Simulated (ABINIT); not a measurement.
Two runs on BN (Qingsongite).

It takes space group F-43m (No. 216, cubic). Conventional cell: a = 3.615 Å, b = 3.615 Å, c = 3.615 Å, α = 90.00°, β = 90.00°, γ = 90.00°. Nearest to B lie 4 N at 1.57 Å. N has 4 B at 1.57 Å nearest. Farther neighbours and most contacts between anions are not listed.

```
B N
1.0
     0.00000    1.80750    1.80750
     1.80750    0.00000    1.80750
     1.80750    1.80750    0.00000
B N
1 1
Direct
  0.00000 0.00000 0.00000
  0.25000 0.25000 0.25000
```

The cell and positions come from the Crystallography Open Database and are kept as given unless a step says otherwise.

The first (ABINIT, G0W0 on LDA, norm-conserving files, 6×6×6 mesh, 41 bands, screening to 149.7 eV, Godby-Needs plasmon pole) moved the gap on the mesh from 4.42 eV to 6.11 eV.

Question: What gap does the second give (ABINIT, G0W0 on LDA, norm-conserving files, 6×6×6 mesh, 143 bands, screening to 359.2 eV, Godby-Needs plasmon pole)?

6.30 eV, that is +0.18 eV from the first. More bands and a higher cutoff deepen the correlation part, unequally for the two edges.

In the G0W0 run levels were corrected at 3 k points alone, so a gap called «on the mesh» is the least over those, and an edge elsewhere would be missed.

The 6×6×6 mesh is coarse for this cell, which bears on the long-range parts of exchange and screening.

Wall times in the study that this comes from, which may hold more runs than are used here (ABINIT, LDA, BN, 2 atoms, cutoff 36 Ha), all on 4 MPI ranks of Arm Neoverse V1, shared host:

| run | k-mesh | bands | screening cutoff | frequencies | wall time |
| --- | --- | --- | --- | --- | --- |
| SCF | 10×10×10 | – | – | – | 4.8 s |
| states at fixed density | 6×6×6 | 311 | – | – | 5.8 s |
| screening | 6×6×6 | 41 | 5.5 Ha | plasmon pole | 8.2 s |
| G0W0 self-energy | 6×6×6 | 41 | 5.5 Ha | plasmon pole | 3 s |
| screening | 6×6×6 | 143 | 13.2 Ha | plasmon pole | 59 s |
| G0W0 self-energy | 6×6×6 | 143 | 13.2 Ha | plasmon pole | 22 s |

Each time is that of one step. Some steps read the files of earlier runs, which need not all be listed here.

[Paths, hosts, dates, memory and timing lines, banners, echoed tables and standing remarks are left out of the program output.]

[Logs are printed without paths, hosts, clocks, repeated set-up lines and the standing remarks that a program may print on its own settings, such as how far it seeks lower states.]

[Runs of the session that timed out or met a known fault of the program may be left out.]

[Hosts, paths, dates, database ids (printed as entryN), source tags and the programs' standing remarks are cut or masked in the printed files.]

[G0W0 gaps are taken among the corrected bands and points alone; a level outside them can change the order at an edge.]

[Where the unnamed code stands beside ABINIT at settings called matched, ABINIT's density can come from a denser mesh and the files from another edition; pairs whose starting gaps differed by over 0.03 eV were left out, so agreement reads better than it is.]
